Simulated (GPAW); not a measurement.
# Si K-edge XANES of BaAlSiH (P3m1), part 2 of 3

What does one-electron theory with a core hole give for the Si K edge of BaAlSiH (P3m1)?

GPAW 26.7.0; X-ray absorption from dipole matrix elements to empty bands, plane-wave PAW LDA.

So far. Step 2 (The field without a hole): The mesh shows a gap of 0.74 eV, so the hole is first treated in a charged cell, without the excited electron. Step 3 (Spectrum without a core hole, Si atom 2): Main maxima below 24 eV (height): 4.8 eV (1.25), 6.3 eV (1.43), 8.8 eV (1.48), 12.1 eV (1.12), 16.7 eV (1.03) and 21.6 eV (1.06). A K edge sees empty p states on the absorber.

### 5. Spectrum with FCH, Si atom 2

The holes are 6.8 Å apart. In GPAW the data set carries the hole's charge, so charge=0 means a charged cell and charge=-1 a neutral one. The excited electron is left out and a uniform background balances the charge. After the field has converged, empty bands are computed with the density fixed and the dipole matrix elements are summed.

Input file xas.py:

```python
import numpy as np
from ase import Atoms
from ase.parallel import parprint, paropen
from gpaw import GPAW, PW, FermiDirac, Mixer, MixerDif, setup_paths
from gpaw.test import gen
setup_paths.insert(0, '.')
gen('Si', name='fch1s', xcname='LDA', corehole=(1, 0, 1), write_xml=True)
from gpaw.mpi import world
world.barrier()

atoms = Atoms('Ba3Si3Al3H3',
    cell=[[-2.16711376, 3.75355114, 5.262552],
     [-2.16711376, -3.75355114, 5.262552],
     [4.33422752, 0, 5.262552]],
    scaled_positions=[[0.00014533, 0.00014533, 0.00014533],
     [0.33347867, 0.33347867, 0.33347867],
     [0.666812, 0.666812, 0.666812],
     [0.51410233, 0.84743567, 0.180769],
     [0.84743567, 0.180769, 0.51410233],
     [0.180769, 0.51410233, 0.84743567],
     [0.15508267, 0.82174933, 0.488416],
     [0.488416, 0.15508267, 0.82174933],
     [0.82174933, 0.488416, 0.15508267],
     [0.04497, 0.71163667, 0.37830333],
     [0.37830333, 0.04497, 0.71163667],
     [0.71163667, 0.37830333, 0.04497]],
    pbc=True)
atoms.calc = calc = GPAW(legacy_gpaw=True, mode=PW(430, force_complex_dtype=True), xc='LDA', setups={3: 'fch1s'},
    kpts={'size': (3, 3, 3), 'gamma': True}, occupations=FermiDirac(0.02),
    charge=0, mixer=Mixer(0.1, 5, 50), maxiter=150,
    convergence={'density': 0.0001, 'eigenstates': 1e-6}, txt='scf.txt')
energy = atoms.get_potential_energy() + calc.get_reference_energy()
ef = calc.get_fermi_level()
out = dict(energy=energy, fermi=ef, forces=atoms.get_forces().tolist())
parprint(f'all-electron energy {energy:.4f} eV, Fermi level {ef:.4f} eV')
ev = np.array([[calc.get_eigenvalues(k, s) for k in range(len(calc.get_ibz_k_points()))] for s in range(calc.get_number_of_spins())])
out['homo'], out['lumo'], out['counts'] = ev[ev < ef].max(), ev[ev > ef].min(), sorted(set((ev < ef).sum((0, 2)).tolist()))
out['filled'] = (ev[:, 0] < ef).sum(1).tolist()

from ase.units import Ha
from gpaw.xas import dipole_matrix_elements
nb = int(calc.get_number_of_electrons() / 2) + 155
top, nb = nb, nb + 8 + nb // 12
nscf = calc.fixed_density(kpts={'size': (4, 4, 4), 'gamma': True}, nbands=nb,
    convergence={'bands': top, 'eigenstates': 5e-3}, maxiter=60, txt='nscf.txt')
cell = atoms.cell.array
ops = [cell.T @ U.T @ np.linalg.inv(cell.T) for U in nscf.wfs.kd.symmetry.op_scc]
filled = [27]  # bands filled in the ground state, by spin
E = np.arange(-6, 34, 0.1)
fwhm = np.interp(E, [4, 25], [0.9, 3.5])
Y, X, zero, highest = 0, 0, 1e9, 1e9
for spin in range(nscf.get_number_of_spins()):
    wfs = nscf.wfs
    mine = wfs.bd.get_slice()  # this rank's bands
    A = dipole_matrix_elements(wfs.setups[3])
    eps = np.zeros((wfs.kd.nibzkpts, nb))
    d = np.zeros((3, A.shape[1], wfs.kd.nibzkpts, nb), complex)
    for kpt in wfs.kpt_u:
        if kpt.s == spin and 3 in kpt.P_ani:
            eps[kpt.k, mine] = kpt.eps_n * Ha
            d[:, :, kpt.k, mine] = (kpt.weight * wfs.nspins / 2) ** 0.5 * np.inner(A, kpt.P_ani[3])
    world.sum(eps)
    world.sum(d)
    T = np.einsum('amkn,bmkn->abkn', d, d.conj()).real
    T = sum(np.einsum('ai,ijkn,bj->abkn', R, T, R) for R in ops) / len(ops)
    empty = np.ones_like(eps, bool) & (np.arange(nb) >= filled[spin])
    zero, highest = min(zero, eps[empty].min()), min(highest, eps[:, top - 1].min())
    lines = [(eps, T, empty)] if spin == 0 else lines + [(eps, T, empty)]
for eps, T, empty in lines:
    f = np.einsum('aakn->akn', T).reshape(3, -1)
    x = eps.ravel() - zero
    w = np.interp(x, E, fwhm) / 2.35482
    g = np.exp(-0.5 * ((E[:, None] - x) / w) ** 2) / (w * (2 * np.pi) ** 0.5)
    Y = Y + (f * empty.ravel()) @ g.T
    X = X + (f * ~empty.ravel()) @ g.T
out.update(E=E.round(2).tolist(), xas=Y.tolist(), xes=X.tolist(), zero=zero, valid=highest - zero, nk=len(eps), nb=nb)
for i in range(0, len(E), 10):
    parprint(f'{E[i]:7.2f}', *(f'{v:10.3e}' for v in Y[:, i]))
import json
with paropen('out.json', 'w') as f:
    json.dump(out, f)
```

Started as:

```sh
OMP_NUM_THREADS=1 mpirun -n 4 gpaw python xas.py
```

Numbers of over 12 decimals in the logs are rounded to 6 here.

Output:

```text
Input parameters:
  convergence: {density: 0.0001,
                eigenstates: 1e-06}
  kpts: {gamma: True,
         size: (3, 3, 3)}
  maxiter: 150
  mixer: {backend: pulay,
          beta: 0.1,
          method: separate,
          nmaxold: 5,
          weight: 50}
  mode: {ecut: 430.0,
         force_complex_dtype: True,
         name: pw}
  occupations: {fixmagmom: False,
                name: fermi-dirac,
                width: 0.02}
  setups: {3: fch1s}

Initialize ...

[... PAW data sets ...]

Reference energy: -704817.519527  # eV

Spin-paired calculation

[... convergence settings ...]
Symmetries present (total): 1
  [... symmetry matrices ...]

27 k-points: 3 x 3 x 3 Monkhorst-Pack grid
14 k-points in the irreducible part of the Brillouin zone
       k-points in crystal coordinates                weights
   0:     0.00000000    0.00000000    0.00000000          1/27
   1:     0.00000000    0.00000000    0.33333333          2/27
   2:     0.00000000    0.33333333   -0.33333333          2/27
   3:     0.00000000    0.33333333    0.00000000          2/27
   4:     0.00000000    0.33333333    0.33333333          2/27
   5:     0.33333333   -0.33333333   -0.33333333          2/27
   6:     0.33333333   -0.33333333    0.00000000          2/27
   7:     0.33333333   -0.33333333    0.33333333          2/27
   8:     0.33333333    0.00000000   -0.33333333          2/27
   9:     0.33333333    0.00000000    0.00000000          2/27
          ...
  13:     0.33333333    0.33333333    0.33333333          2/27

Wave functions: Plane wave expansion
  Cutoff energy: 430.000 eV
  Number of coefficients (min, max): 5187, 5231
  Pulay-stress correction: 0.000000 eV/Ang^3 (de/decut=0.000000)
  Using FFTW library
  Wavefunction extrapolation:
    Improved wavefunction reuse through dual PAW basis

Occupation numbers: Fermi-Dirac:
  width: 0.0200  # eV

Eigensolver
   Davidson(niter=2)

Densities:
  Coarse grid: 35*35*35 grid
  Fine grid: 70*70*70 grid
  Total Charge: 1.000000

Density mixing:
  Method: separate
  Backend: pulay
  Linear mixing parameter: 0.1
  old densities: 5
  Width of damping distribution: 1.1
  Damping of long wavelength oscillations: 50

[... Hamiltonian set-up ...]
Number of atoms: 12
Number of atomic orbitals: 42
Number of bands in calculation: 37
Number of valence electrons: 54
Bands to converge: occupied

... initialized

Initializing position-dependent things.

Density initialized from atomic densities
Creating initial wave functions:
  37 bands from LCAO basis set

              Ba

                Si
          Al        Al
        Si        Si
          H         H
            Al
              Ba
            H

              Ba

Atomic positions and initial magnetic moments

Positions:
   0 Ba     0.000000   -0.000000    0.002294    ( 0.0000,  0.0000,  0.0000)
   1 Ba    -0.000000   -0.000000    5.264847    ( 0.0000,  0.0000,  0.0000)
   2 Ba    -0.000000    0.000000   10.527398    ( 0.0000,  0.0000,  0.0000)
   3 Si    -2.167114   -1.251184    8.116471    ( 0.0000,  0.0000,  0.0000)
   4 Si    -0.000000    2.502367    8.116471    ( 0.0000,  0.0000,  0.0000)
   5 Si     2.167114   -1.251184    8.116471    ( 0.0000,  0.0000,  0.0000)
   6 Al     0.000000   -2.502367    7.710944    ( 0.0000,  0.0000,  0.0000)
   7 Al     2.167114    1.251184    7.710944    ( 0.0000,  0.0000,  0.0000)
   8 Al    -2.167114    1.251184    7.710944    ( 0.0000,  0.0000,  0.0000)
   9 H     -0.000000   -2.502367    5.972523    ( 0.0000,  0.0000,  0.0000)
  10 H      2.167114    1.251184    5.972523    ( 0.0000,  0.0000,  0.0000)
  11 H     -2.167114    1.251184    5.972523    ( 0.0000,  0.0000,  0.0000)

Unit cell:
           periodic     x           y           z      points  spacing
  1. axis:    yes   -2.167114    3.753551    5.262552    35     0.1718
  2. axis:    yes   -2.167114   -3.753551    5.262552    35     0.1718
  3. axis:    yes    4.334228    0.000000    5.262552    35     0.1718

  Lengths:   6.817623   6.817623   6.817623
  Angles:   66.811699  66.811699  66.811699

Effective grid spacing dv^(1/3) = 0.1816

iter:   1   -78.300894
iter:   2   -75.222536   -1.63  -0.78
iter:   3   -70.992384   -1.06  -0.85
iter:   4   -70.754394   -2.05  -1.20
iter:   5   -70.624637   -2.42  -1.37
iter:   6   -70.569493   -2.74  -1.66
iter:   7   -70.568526   -3.71  -1.98
iter:   8   -70.569045c  -3.49  -2.26
iter:   9   -70.563726c  -3.96  -2.39
iter:  10   -70.563698c  -5.24  -3.01
iter:  11   -70.563695c  -6.59c -3.13
iter:  12   -70.563658c  -6.03c -3.20
iter:  13   -70.563657c  -7.38c -3.58
iter:  14   -70.563652c  -7.03c -3.66
iter:  15   -70.563651c  -6.99c -3.95
iter:  16   -70.563650c  -7.82c -4.09c

Converged after 16 iterations.

Dipole moment: (0.076408, 0.055030, -2.750911) |e|*Ang

Energy contributions relative to reference atoms: (reference = -704817.519527)

Kinetic:        +16.947696
Potential:      -27.059719
External:        +0.000000
XC:             -60.182698
Entropy (-ST):   -0.000000
Local:           -0.268928
SIC:             +0.000000
--------------------------
Free energy:    -70.563650
Extrapolated:   -70.563650

Showing only first 2 kpts
 Kpt  Band  Eigenvalues  Occupancy
  0    25      5.10238    2.00000
  0    26      5.30090    2.00000
  0    27      6.65429    0.00000
  0    28      8.43829    0.00000

  1    25      5.16996    2.00000
  1    26      5.21450    2.00000
  1    27      7.42371    0.00000
[...]
Fermi level: 5.93693

Gap: 1.161 eV
Transition (v -> c):
  (s=0, k=13, n=26, [0.33, 0.33, 0.33]) -> (s=0, k=2, n=27, [0.00, 0.33, -0.33])
Direct/indirect transitions are different
Direct gap: 1.353 eV
Transition at: (s=0, k=0, n=26, [0.00, 0.00, 0.00])

Forces in eV/Ang:
  0 Ba   -0.01731   -0.07707   -0.02994
  1 Ba    0.07540    0.02354   -0.02993
  2 Ba   -0.05809    0.05353   -0.02991
  3 Si   -0.00001   -0.00000   -0.15160
  4 Si    0.00000    0.00000    0.12157
  5 Si   -0.00000   -0.00000    0.12460
  6 Al   -0.05514    0.03678   -0.03492
  7 Al    0.05943    0.02936   -0.03492
  8 Al   -0.00429   -0.06614   -0.03492
  9 H    -0.11285    0.07564    0.03386
 10 H     0.12194    0.05991    0.03386
 11 H    -0.00909   -0.13555    0.03386
Scalar-relativistic atomic LDA calculation for Si (Silicon, Z=14)
Core hole in 1s state (1s occupation: 1.0)
450 radial gridpoints.
|------------------------------------------------|
|------------------------------------------------|
[... the atom generator's iteration count ...]

Energy contributions:
-------------------------
Kinetic:     +220.780583
XC:           -16.024777
Potential:   -425.439960
-------------------------
Total:       -220.684154

state      eigenvalue         ekin         rmax
-----------------------------------------------
1s^1.0 :   -70.908741    95.421565        0.072
2s^2.0 :    -6.456485    14.802915        0.434
2p^6.0 :    -4.992185    14.606350        0.356
3s^2.0 :    -0.832237     2.282916        1.576
3p^2.0 :    -0.531202     1.774628        1.742
-----------------------------------------------
(units: Bohr and Hartree)

Generating PAW setup
Kinetic energy of the core from tauc = 213.098295
Cutoffs:
rc(s)=2.000
rc(p)=2.000
rc(d)=2.000
rc(vbar)=1.800
rc(comp)=2.000
rc(nct)=2.000

Kinetic energy of the core states: 212.665494
Charge: 1.0
Core electrons: 9.0
Valence electrons: 4.0
Pseudo-core charge: 0.076274
Shape function alpha=2.500
Pseudo-electron charge 4.459138
state    eigenvalue         norm
--------------------------------
3s(2) :    -0.832237     1.189334
*s    :     0.167763
3p(2) :    -0.531202     1.002098
*p    :     0.468798
*d    :     0.000000
--------------------------------

Diagonalizing with gridspacing h=0.050

state   all-electron     PAW
-------------------------------
3s:      -0.832237    -0.832487
3p:      -0.531202    -0.531501
*d:                   -0.147046
*f:                   -0.019078
-------------------------------
all-electron energy -704888.0832 eV, Fermi level 5.9369 eV
[...]
31.00  3.559e-06  3.559e-06  4.821e-06
  32.00  3.567e-06  3.567e-06  4.690e-06
  33.00  3.507e-06  3.506e-06  4.445e-06
```

The job ended after 2.4 min (4 MPI ranks of Intel Xeon Platinum 8488C (Sapphire Rapids), shared host; peak memory 0.56 GiB).

The Si K spectrum, Si atom 2, full core hole (charged cell) (energy from the lowest empty level; intensity scaled to a mean of 1 over the first 20 eV; polarised curves are means over the symmetry-equivalent atoms):

```tsv
E (eV)	isotropic	ε ⊥ c	ε ∥ c
-2.0	0.00	0.00	0.00
-1.0	0.00	0.00	0.00
0.0	0.12	0.10	0.16
1.0	0.69	0.78	0.50
2.0	1.02	1.16	0.73
3.0	1.42	1.56	1.14
4.0	1.42	1.44	1.38
5.0	1.45	1.29	1.76
6.0	1.32	1.15	1.66
7.0	1.20	1.21	1.20
8.0	1.17	1.26	1.00
9.0	1.05	1.19	0.78
10.0	0.91	1.05	0.63
11.0	0.85	0.94	0.68
12.0	0.83	0.84	0.81
13.0	0.79	0.78	0.82
14.0	0.86	0.88	0.83
15.0	0.87	0.89	0.84
16.0	0.87	0.87	0.87
17.0	0.90	0.90	0.90
18.0	0.90	0.93	0.84
19.0	0.88	0.95	0.73
20.0	0.88	0.97	0.70
21.0	0.89	0.97	0.74
22.0	0.86	0.91	0.77
23.0	0.79	0.81	0.77
24.0	0.71	0.69	0.76
25.0	0.66	0.62	0.74
26.0	0.66	0.60	0.76
27.0	0.69	0.62	0.82
28.0	0.73	0.64	0.89
29.0	0.75	0.66	0.93
30.0	0.75	0.67	0.93
```

Main maxima below 24 eV (height): 3.2 eV (1.45), 4.5 eV (1.56) and 17.4 eV (0.91). 

The hole costs E(hole) − E(ground) = 1836.23 eV, and the lowest empty level of the hole cell on the spectrum's mesh lies at 6.35 eV, which puts the zero at 1842.58 eV. One term is added: -14.86 eV, since the hole is spin-paired here and a spin-polarised one costs that much less in the free atom (computed apart). The photon energy is then 1827.72 eV. The tabulated edge of the element is 1839 eV. The functional and the charged cell's background leave an error in such absolute values: in the free atom LDA prices this hole 7.8 eV below PBE (computed apart), and PBE is itself good to a few eV.

### 6. Excitation energy, Si atom 2

With the excited electron kept in the cell the system stays neutral, and the energy difference is an excitation energy by itself. In a small cell that electron takes up a good share of the lowest empty band, or all of one, which shifts the value from the true onset.

Changed against the first core-hole run: core hole to XCH, with the smearing that suits a partly filled band.

Input file scf.py:

```python
import numpy as np
from ase import Atoms
from ase.parallel import parprint, paropen
from gpaw import GPAW, PW, FermiDirac, Mixer, MixerDif, setup_paths
from gpaw.test import gen
setup_paths.insert(0, '.')
gen('Si', name='fch1s', xcname='LDA', corehole=(1, 0, 1), write_xml=True)
from gpaw.mpi import world
world.barrier()

atoms = Atoms('Ba3Si3Al3H3',
    cell=[[-2.16711376, 3.75355114, 5.262552],
     [-2.16711376, -3.75355114, 5.262552],
     [4.33422752, 0, 5.262552]],
    scaled_positions=[[0.00014533, 0.00014533, 0.00014533],
     [0.33347867, 0.33347867, 0.33347867],
     [0.666812, 0.666812, 0.666812],
     [0.51410233, 0.84743567, 0.180769],
     [0.84743567, 0.180769, 0.51410233],
     [0.180769, 0.51410233, 0.84743567],
     [0.15508267, 0.82174933, 0.488416],
     [0.488416, 0.15508267, 0.82174933],
     [0.82174933, 0.488416, 0.15508267],
     [0.04497, 0.71163667, 0.37830333],
     [0.37830333, 0.04497, 0.71163667],
     [0.71163667, 0.37830333, 0.04497]],
    pbc=True)
atoms.calc = calc = GPAW(legacy_gpaw=True, mode=PW(430, force_complex_dtype=True), xc='LDA', setups={3: 'fch1s'},
    kpts={'size': (3, 3, 3), 'gamma': True}, occupations=FermiDirac(0.04),
    charge=-1, mixer=Mixer(0.1, 5, 50), maxiter=150,
    convergence={'density': 0.0001, 'eigenstates': 1e-6}, txt='scf.txt')
energy = atoms.get_potential_energy() + calc.get_reference_energy()
ef = calc.get_fermi_level()
out = dict(energy=energy, fermi=ef, forces=atoms.get_forces().tolist())
parprint(f'all-electron energy {energy:.4f} eV, Fermi level {ef:.4f} eV')
ev = np.array([[calc.get_eigenvalues(k, s) for k in range(len(calc.get_ibz_k_points()))] for s in range(calc.get_number_of_spins())])
out['homo'], out['lumo'], out['counts'] = ev[ev < ef].max(), ev[ev > ef].min(), sorted(set((ev < ef).sum((0, 2)).tolist()))
out['filled'] = (ev[:, 0] < ef).sum(1).tolist()
import json
with paropen('out.json', 'w') as f:
    json.dump(out, f)
```

Started as:

```sh
OMP_NUM_THREADS=1 mpirun -n 4 gpaw python scf.py
```

Output:

```text
Input parameters:
  charge: -1
  convergence: {density: 0.0001,
                eigenstates: 1e-06}
  kpts: {gamma: True,
         size: (3, 3, 3)}
  maxiter: 150
  mixer: {backend: pulay,
          beta: 0.1,
          method: separate,
          nmaxold: 5,
          weight: 50}
  mode: {ecut: 430.0,
         force_complex_dtype: True,
         name: pw}
  occupations: {fixmagmom: False,
[...]
3s(2) :    -0.832237     1.189334
*s    :     0.167763
3p(2) :    -0.531202     1.002098
*p    :     0.468798
*d    :     0.000000
--------------------------------

Diagonalizing with gridspacing h=0.050

state   all-electron     PAW
-------------------------------
3s:      -0.832237    -0.832487
3p:      -0.531202    -0.531501
*d:                   -0.147046
*f:                   -0.019078
-------------------------------
all-electron energy -704881.4528 eV, Fermi level 6.6788 eV
[key lines of the parts left out:]
Converged after 16 iterations.
Dipole moment: (0.074267, 0.044897, -2.804649) |e|*Ang
Free energy:    -63.948073
Fermi level: 6.67883
```

It took 18 s on 4 MPI ranks; peak memory 0.27 GiB; 73 s of CPU time.

The total-energy difference is 1842.86 eV. With the free-atom term of -14.86 eV for this edge, the photon energy is 1828.00 eV.

### 7. Reference energy of the cell

The cell and mesh change for the next run, so it gets a reference energy of its own.

Input file scf.py:

```python
import numpy as np
from ase import Atoms
from ase.parallel import parprint, paropen
from gpaw import GPAW, PW, FermiDirac, Mixer, MixerDif, setup_paths
from gpaw.test import gen
setup_paths.insert(0, '.')
gen('Si', name='nch1s', xcname='LDA', corehole=(1, 0, 0), write_xml=True)
from gpaw.mpi import world
world.barrier()

atoms = Atoms('BaSiAlH',
    cell=[[2.16711376, -3.75355114, 0],
     [-2.16711376, -3.75355114, 0],
     [0, 0, -5.262552]],
    scaled_positions=[[0, 0, 0.999564],
     [0.66666667, 0.66666667, 0.457693],
     [0.33333333, 0.33333333, 0.534752],
     [0.33333333, 0.33333333, 0.86509]],
    pbc=True)
atoms.calc = calc = GPAW(legacy_gpaw=True, mode=PW(430, force_complex_dtype=True), xc='LDA', setups={1: 'nch1s'},
    kpts={'size': (5, 5, 4), 'gamma': True}, occupations=FermiDirac(0.02),
    charge=0, mixer=Mixer(0.1, 5, 50), maxiter=150,
    convergence={'density': 0.0001, 'eigenstates': 1e-6}, txt='scf.txt')
energy = atoms.get_potential_energy() + calc.get_reference_energy()
ef = calc.get_fermi_level()
out = dict(energy=energy, fermi=ef, forces=atoms.get_forces().tolist())
parprint(f'all-electron energy {energy:.4f} eV, Fermi level {ef:.4f} eV')
ev = np.array([[calc.get_eigenvalues(k, s) for k in range(len(calc.get_ibz_k_points()))] for s in range(calc.get_number_of_spins())])
out['homo'], out['lumo'], out['counts'] = ev[ev < ef].max(), ev[ev > ef].min(), sorted(set((ev < ef).sum((0, 2)).tolist()))
out['filled'] = (ev[:, 0] < ef).sum(1).tolist()
import json
with paropen('out.json', 'w') as f:
    json.dump(out, f)
```

Output:

```text
Input parameters:
  convergence: {density: 0.0001,
                eigenstates: 1e-06}
  kpts: {gamma: True,
         size: (5, 5, 4)}
  maxiter: 150
  mixer: {backend: pulay,
          beta: 0.1,
          method: separate,
          nmaxold: 5,
          weight: 50}
  mode: {ecut: 430.0,
         force_complex_dtype: True,
         name: pw}
  occupations: {fixmagmom: False,
                name: fermi-dirac,
[...]
3s(2) :    -0.399754     1.114161
*s    :     0.600246
3p(2) :    -0.152955     1.005401
*p    :     0.847045
*d    :     0.000000
--------------------------------

Diagonalizing with gridspacing h=0.050

state   all-electron     PAW
-------------------------------
3s:      -0.399754    -0.399911
3p:      -0.152955    -0.153089
*d:                    0.032715
*f:                    0.069217
-------------------------------
all-electron energy -235574.7534 eV, Fermi level 6.0209 eV
[key lines of the parts left out:]
Converged after 15 iterations.
Dipole moment: (-0.000000, 0.455132, -0.383211) |e|*Ang
Free energy:    -17.716354
Fermi level: 6.02091
```

Wall time 6.1 s (4 MPI ranks); peak memory 0.19 GiB.

[end of part 2 of 3]

[Banner, clock and machine lines of the logs are left out without a mark of their own.]

[Logs are printed without paths, hosts, clocks, repeated set-up lines and the standing remarks that a program may print on its own settings, such as how far it seeks lower states.]

[Hosts, paths, dates, database ids (printed as entryN), source tags and the programs' standing remarks are cut or masked in the printed files.]

[Lists of maxima count a maximum above −3 eV only where it reaches 4 % of the highest in the window and stands out from its surroundings by 2 % of it (1.5 % where it reaches 55 %); shoulders and weaker maxima are passed over, and of the rest the first, up to two pre-edge ones and the few strongest are named.]
